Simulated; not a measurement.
# Sb_C in SiC (F-43m), charge +1, part 2 of 2

Aim: the structure, spin and electronic states of Sb_C in SiC (F-43m) with charge +1. The model is a cell of 54 host atoms with 1 C taken out and 1 Sb put in.

Plane-wave PAW DFT, r2SCAN; relaxation and single points of a defect supercell at fixed charge in a uniform background.

So far: Set-up; Geometry, r2SCAN.

## (3) Single point on the relaxed structure

Level of this step: plane-wave PAW DFT, r2SCAN; single point of a charged defect supercell on the structure relaxed with r2SCAN.

This run also reports how far each state near the gap is spread.

File qp1.point/input.yaml:

```yaml
crystal:
  checkpoint: "../qp1.relax.run"
  host: checkpoint
total_charge: 1
basis:
  ecutwfc: 500
  xc_grid: 2
hamiltonian:
  xc: r2scan
kpoints:
  mp_grid: { grid: [2, 2, 2], shift: [0.5, 0.5, 0.5] }
scf:
  occupations: { method: fixed }
  max_iter: 80
output:
  forces: true
  eigenvalues: true
  charged_corrections:
    epsilon: 7.01
    static_epsilon: 10.34
    defect_position: [0.416667, 0.416667, 0.416667]
  eigenstates: { localisation: true }
  populations: true
  band_densities: [{ bands: [v1, v1] }, { bands: [c1, c1] }]
  write_density: true
  write_potential: true
  volumetric_format: npy
  elf: true
checkpoint:
  read: "../qp1.relax.run"
  write: "../qp1.point.run"
  compress: false
  write_wavefunctions: false
  write_every: 100000
```

Started as:

```bash
$ dft run input.yaml --threads 4 --pin off --max-ram 7536MiB --backend cpu --events-out ev --progress --plain --runs-dir out
```

Numbers of over 12 decimals in the logs are rounded to 6 here.

The program printed:

```text
[...]
crystal.checkpoint: the structure is that of <dir>, a `relax` run, at its step 6: its result, under r2scan at a charge of 1 e; 54 atoms read, 0 with a starting moment; crystal.structure_sha256 for this input is
[...]
Crystal: 54 atoms, lattice volume = 558.130 Å³
Basis set: ecut = 500 eV, 14163 PW (Γ), exchange–correlation on 144×144×144 points (8 copies of the dense FFT grid, shifted against one another)
Bands: 167, of which v1, the nominal top of the filled ones, is band 113 counted from 1 (112 counted from 0)
Symmetry: 1 space group operations
[...]
k-points: 4 of 8 (time reversal used)
[...]
SCF iter   1: F=—  HF=-30316.801092 eV  |F-HF|=—  |Δ(HF+E_count)|=         —  Δρ=8.28e-7  dr2=3.59e-9  dr2_τ=1.02e-10  ethr=5.02e-12  ⟨swp⟩=3.0  Hψ=1575  notcnv=0
[...]
SCF iter   2: F=-30316.801092 eV  HF=-30316.801092 eV  |F-HF|=6.33e-10  |Δ(HF+E_count)|=   1.12e-9  Δρ=5.31e-7  dr2=1.52e-9  dr2_τ=2.04e-11  ethr=1.59e-12  ⟨swp⟩=6.0  Hψ=2815  notcnv=0
SCF 1 converged in 2 iterations: F = -30316.801092 eV  dr2 = 1.52e-9
[...]
SCF converged after 2 iterations
Free energy (F): -30316.801092 eV
[...]
Internal energy: -30316.801092 eV  (E = F + TS)
E sigma→0 (E₀):  -30316.801092 eV
Fermi energy:    10.434155 eV
[...]
--- Forces (eV/Å), atoms counted from 1 ---
  atom   1  Si     0.00122889    -0.00318914     0.00072196
  atom   2  C     -0.00597184    -0.00021707     0.00490007
  [... 24 atoms left out ...]
  atom  27  Si     0.00955061     0.00575983    -0.00009415
  atom  28  Sb    -0.00451480     0.00404734     0.01469003
  atom  29  Si    -0.00891557    -0.00229192     0.00451201
  atom  30  C     -0.00120033    -0.00202835    -0.00015348
  [... 1 atom left out ...]
  atom  32  C      0.00263470     0.00024918    -0.00044548
  atom  33  Si    -0.00826675     0.01049091    -0.00467337
  atom  34  C      0.00102263    -0.00435695     0.00075082
  [... 9 atoms left out ...]
  atom  44  C      0.00042883     0.00600701     0.00498990
  atom  45  Si     0.00985308    -0.01470183    -0.01830102
  atom  46  C     -0.00095261     0.00601075     0.00175078
  [... 8 atoms left out ...]
  max |Σ_I F_I| component: 3.05e-3 eV/Å
--- Charged-cell corrections in eV (Makov–Payne, q = +1.000 e, ε = 7.010 of the electrons, 10.340 with the ions) ---
[...]
E_corr1          = +0.360301  (monopole, q²α_M/2εL)
  F Makov-Payne    = n/a  (the rows are of the electrons' constant alone; dft place-levels tells what screens the charge)
[...]
--- Band table (eV) ---
[...]
[... further k-points left out ...]
--- Löwdin populations: 54 sites ---
  site symbol       q [e]
     0     Si      2.8847
     1      C      5.0162
  [... 24 atoms left out ...]
    26     Si      3.1281
    27     Sb     14.5917
    28     Si      3.1300
    29      C      5.0197
  [... 1 atom left out ...]
    31      C      5.0211
    32     Si      3.1300
    33      C      5.0196
  [... 9 atoms left out ...]
    43      C      5.0211
    44     Si      3.1298
    45      C      5.0197
  [... 8 atoms left out ...]
  spilling = 0.010154 (of n_electrons = 226.000000)
--- Band densities, each state counted as filled ---
  window                                       electrons  max residual (eV)  cut levels
  bands: [v1, v1]                               2.000000             1.4e-9           0
  bands: [c1, c1]                               2.000000             6.6e-6           0
```

The job ended after 26 s (4 threads of Arm Neoverse V1, shared host; peak memory 2.4 GiB).

From eigenstates.tsv, first k-point; energies on the run's zero. The participation number counts the atoms that a state is spread over, of 54; bands count from 0.

| spin | band | energy (eV) | occupation | participation | largest share on | share |
| --- | --- | --- | --- | --- | --- | --- |
| both | 107 | 9.082 | 2.00 | 37.0 | C18 | 0.05 |
| both | 108 | 9.506 | 2.00 | 30.3 | C52 | 0.05 |
| both | 109 | 9.507 | 2.00 | 30.3 | C14 | 0.05 |
| both | 110 | 9.854 | 2.00 | 11.8 | Sb28 | 0.20 |
| both | 111 | 10.432 | 2.00 | 12.1 | Sb28 | 0.19 |
| both | 112 | 10.434 | 2.00 | 12.1 | Sb28 | 0.19 |
| both | 113 | 12.322 | 0.00 | 42.3 | Si27 | 0.07 |
| both | 114 | 12.568 | 0.00 | 44.5 | Si45 | 0.05 |
| both | 115 | 12.568 | 0.00 | 44.5 | Si33 | 0.05 |
| both | 116 | 13.319 | 0.00 | 46.5 | Si27 | 0.04 |
| both | 117 | 13.410 | 0.00 | 46.3 | Si45 | 0.04 |

Under r2SCAN at the first k-point of a 2×2×2 shifted mesh, the highest filled state is spread over 12 of 54 atoms, and the lowest empty one, 1.89 eV above it, is spread over 42 of 54 atoms.

Valence electrons by atom (Löwdin), nearest atoms first, with the excess over far atoms of the same element, which can also hold differences between inequivalent host sites (the log counts sites from 0):

| atom | distance from the centre (Å) | electrons | excess |
| --- | --- | --- | --- |
| Sb28 | 0.01 | 14.592 | - |
| Si45 | 2.26 | 3.130 | 0.250 |
| Si33 | 2.27 | 3.130 | 0.250 |
| Si29 | 2.27 | 3.130 | 0.250 |
| Si27 | 2.28 | 3.128 | 0.248 |
| C46 | 3.14 | 5.020 | 0.006 |
| C34 | 3.14 | 5.020 | 0.006 |
| C44 | 3.14 | 5.021 | 0.008 |

Smooth density of the highest filled band in the ac plane at fractional y = 0.417, through the centre, with atoms of C and Sb within 0.45 Å of it.

Ten steps, logarithmic in the rise over the least value, from '0' (0.01 × 1e-2 Å⁻³) to '9' (9.02 × 1e-2 Å⁻³), each cell a mean:
```
20012111122343201112577652
54100002443221100100244445
76400002455310001210011246
98511101466531001332000257
99723321257631001343100146
78876532125631000234320024
34898642135764200013442101
24787533323565320001333100
13455345653233321100121100
01222257876311112210000000
10000367887531013431000012
42111367876543113552111124
65332257777545423675443224
66664246668866752577776434
45566334546877885356687643
23355423444678997423256642
11123322234678987522124442
11011111223467776423210121
22100002332234443455420001
33200002454211114676420002
34310001356420025798411001
24432100235521024799765310
01454211135642013456998630
00133310124653112224898752
```
Columns run along a (9.2 Å), rows up along c (9.2 Å). Atoms in or near the plane, at fractional coordinates: C at (0.08, 0.08), C at (0.08, 0.42), C at (0.08, 0.76), C at (0.42, 0.08), Sb at (0.42, 0.42), C at (0.42, 0.76), C at (0.76, 0.08), C at (0.76, 0.42), C at (0.75, 0.75).

Smooth density of the lowest empty band in the ac plane at fractional y = 0.417, through the centre, with atoms of C and Sb within 0.45 Å of it.

Ten steps, logarithmic in the rise over the least value, from '_' (-0.05 × 1e-2 Å⁻³) to '@' (1.31 × 1e-2 Å⁻³), each cell a mean:
```
%%##**++++##%%%%##**++++++**##%%@@%%##++++++++**##%%
####++++++**######**======++**######**++======++**##
****++++************++======++******++++++++======++
**##**++******++++##%%##++==++++**********++++====++
##%%%%##++++++==**%%@@%%##++====++**##%%%%##++++==++
**##%%%%##++====**%%@@%%##**++==++**##%%%%##**++++++
****##@@%%##****##%%@@%%##******++++##%%%%##++++****
##****##%%##########%%##****##%%%%**++**##**++**##%%
%%##++++************++++++++##%%@@%%**++++******%%@@
%%##++==++++++++++++======++**%%%%%%##++==++++**##%%
##**++======++++********++++****####**++====++++**##
****++++====++**######%%##**++++++******++++====++**
########++====**####**##%%##++==++**######**++====++
##%%%%@@%%++==**####__::##%%**==++##%%%%%%%%**====++
##%%@@@@@@##++**####**--**####++++##%%@@@@%%##++++**
**####%%%%####****##########**++++**##%%%%##******##
##++++++++****##****########**++**##****++++++**##%%
##**++++******####**++++++++++++**##**++++++****##%%
%%##++++**##******##**++======++**####++++******####
%%%%**++**##**++**%%%%##++====++**##%%##++++********
##%%%%##++****++**@@@@%%**++====++##%%@@##++++++==++
##%%@@%%##++++==**%%@@@@##++++++++++##%%%%##++++++**
%%@@@@%%%%##**++++##%%%%##****##******######****####
%%%%%%####%%%%####**######**##%%%%##******##****%%%%
```
Columns run along a (9.2 Å), rows up along c (9.2 Å). Atoms in or near the plane, at fractional coordinates: C at (0.08, 0.08), C at (0.08, 0.42), C at (0.08, 0.76), C at (0.42, 0.08), Sb at (0.42, 0.42), C at (0.42, 0.76), C at (0.76, 0.08), C at (0.76, 0.42), C at (0.75, 0.75).

Valence density in the ac plane at fractional y = 0.417, through the centre, with atoms of C and Sb within 0.45 Å of it. It is the smooth field of the valence electrons, not physical close to the nuclei.

Ten steps, logarithmic in the rise over the least value, from '0' (0 e/Å³) to '9' (16 e/Å³), each cell a mean:
```
12222221122322221122232221
22111112222111112221111122
33210001232100012332100012
44320001344310002343200013
45432112345431002345421013
45543212345543212345542112
34554322234554322345543222
23443321223443321234443222
12222222222222221122222221
22110012222100112221111112
32100012332100012232100012
44310012355320002343210012
45431012478742101345421013
45543112479974211345543113
45554222358985322245554222
33444322235664322234443322
22222221222333222122222221
22111111222111112221111112
32200012222100011222100012
34320002333210001333210012
45432001344421001344421012
45543212345543112345542112
34554322345554222345553222
23444321234444321234444322
```
Columns run along a (9.2 Å), rows up along c (9.2 Å). Atoms in or near the plane, at fractional coordinates: C at (0.08, 0.08), C at (0.08, 0.42), C at (0.08, 0.76), C at (0.42, 0.08), Sb at (0.42, 0.42), C at (0.42, 0.76), C at (0.76, 0.08), C at (0.76, 0.42), C at (0.75, 0.75).

From the caveats of place-levels on the r2SCAN run of this state at a 2×2×2 shifted mesh, each cut to its opening words:

- charge +1: it parts from the run at its places by a charge that spreads by about 2.5 Å along one vector (1.3 Å or more is wide), by its potential at epsilon 7.01, taken [...]
- charge +1: its alignment with the host at atomic sites is doubtful: the mean over the far sites moves by +0.1035 eV from their farther parts to their nearer, more than [...]

## (4) Results

| Item | Value |
| --- | --- |
| charge | +1 |
| total moment | none, the run has no spin polarisation |
| energy gained in the first finished relaxation of this state as set up | 15.63 eV, from the randomly displaced start |
| largest displacement from the ideal sites | 0.39 Å |
| neighbours of Sb28 | Si 2.27, Si 2.27, Si 2.27, Si 2.27, C 3.14, C 3.14, C 3.14, C 3.14, C 3.14, C 3.14, C 3.14, C 3.14, C 3.14, C 3.14 Å |
| move of Sb28 off its site | 0.00 Å |
| highest filled state at the first k-point | spread over 12 of 54 atoms |
| lowest empty state at the first k-point | 1.89 eV above it, spread over 42 of 54 atoms |

**Reading.** At charge +1 the cell relaxes by 15.63 eV from its start (a figure that depends in part on that start) in its first finished relaxation; after the last one (r2SCAN) atoms stand up to 0.39 Å from the ideal sites; at the first k-point the highest filled state is spread over 12 of 54 atoms and the lowest empty one lies 1.89 eV above it. place-levels (r2SCAN) holds charge +1 at 0 μB, and puts (+1/0) at 1.81 eV (with band filling) (no change of the lowest state) above the valence top, with a gap of 1.71 eV. The energy fell by 15.628 eV from the randomly displaced start; against the sites as typed, Si27 ends farthest off, by 0.39 Å, once the mean shift is taken out. Against a neutral run at the same places, place-levels reads the difference in charge as wide (2.51 Å where it is widest against the cell, wide from 1.31 Å); the carrier so read can be that of either run. Keep in mind: r2SCAN makes the gap too small and tends to spread out bound carriers; spin–orbit coupling, which can matter with heavy atoms, is left out.

[Logs are printed without paths, hosts, clocks, repeated set-up lines and the standing remarks that a program may print on its own settings, such as how far it seeks lower states.]

[Hosts, paths, dates, database ids (printed as entryN), source tags and the programs' standing remarks are cut or masked in the printed files.]

[A defect's name tells the site on which it was built; relaxed atoms can leave that site.]

[For some hosts the program warned that the k-mesh of the response run may be too coarse for force constants and the static dielectric constant; such warnings are not shown here.]
